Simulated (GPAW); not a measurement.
```
! title: CsI (Fm-3m): the I K absorption edge
! method: X-ray absorption from dipole matrix elements to empty bands, plane-wave PAW LDA (and 1 further level or step)
! program: GPAW 26.7.0
! settings of one run: absorber element I, edge K, core hole FCH, cutoff 430 eV, 4×4×4 k-mesh, smearing width 0.02 eV, charge keyword 0 e, hole distance 5.523 Å, k mesh spectrum 4×4×4, empty bands 74, broadening Gaussian full width 10.6 eV, core width tabulated 10.6 eV
! cost: 7 runs, 86 s in all on 2 MPI ranks of Arm Neoverse V2, shared host (the runs of this entry)
! notes: The script folds with a Gaussian, whereas the core hole’s own line is a Lorentzian, so the onset is too steep and the first peak too high. The holes are only 5.5 Å apart, so the shape is probably not converged with cell size; no larger cell was run here. The structure is a computed Materials Project entry and may be a hypothetical form.
! absorber and edge: I K, atom 2 of the ground-state input (counted from 1)
! surroundings: 6 Cs at 3.91 Å (octahedral, site symmetry m-3m)
! highest intensity below 24 eV: 23.8 eV above the zero, height 1.21
CELL_PARAMETERS angstrom
0.00000 3.90508 3.90508
3.90508 0.00000 3.90508
3.90508 3.90508 0.00000
ATOMIC_POSITIONS crystal
Cs 0.00000 0.00000 0.00000
I 0.50000 0.50000 0.50000
```

[Logs are printed without paths, hosts, clocks, repeated set-up lines and the standing remarks that a program may print on its own settings, such as how far it seeks lower states.]

[Hosts, paths, dates, database ids (printed as entryN), source tags and the programs' standing remarks are cut or masked in the printed files.]

[Lists of maxima count a maximum above −3 eV only where it reaches 4 % of the highest in the window and stands out from its surroundings by 2 % of it (1.5 % where it reaches 55 %); shoulders and weaker maxima are passed over, and of the rest the first, up to two pre-edge ones and the few strongest are named.]
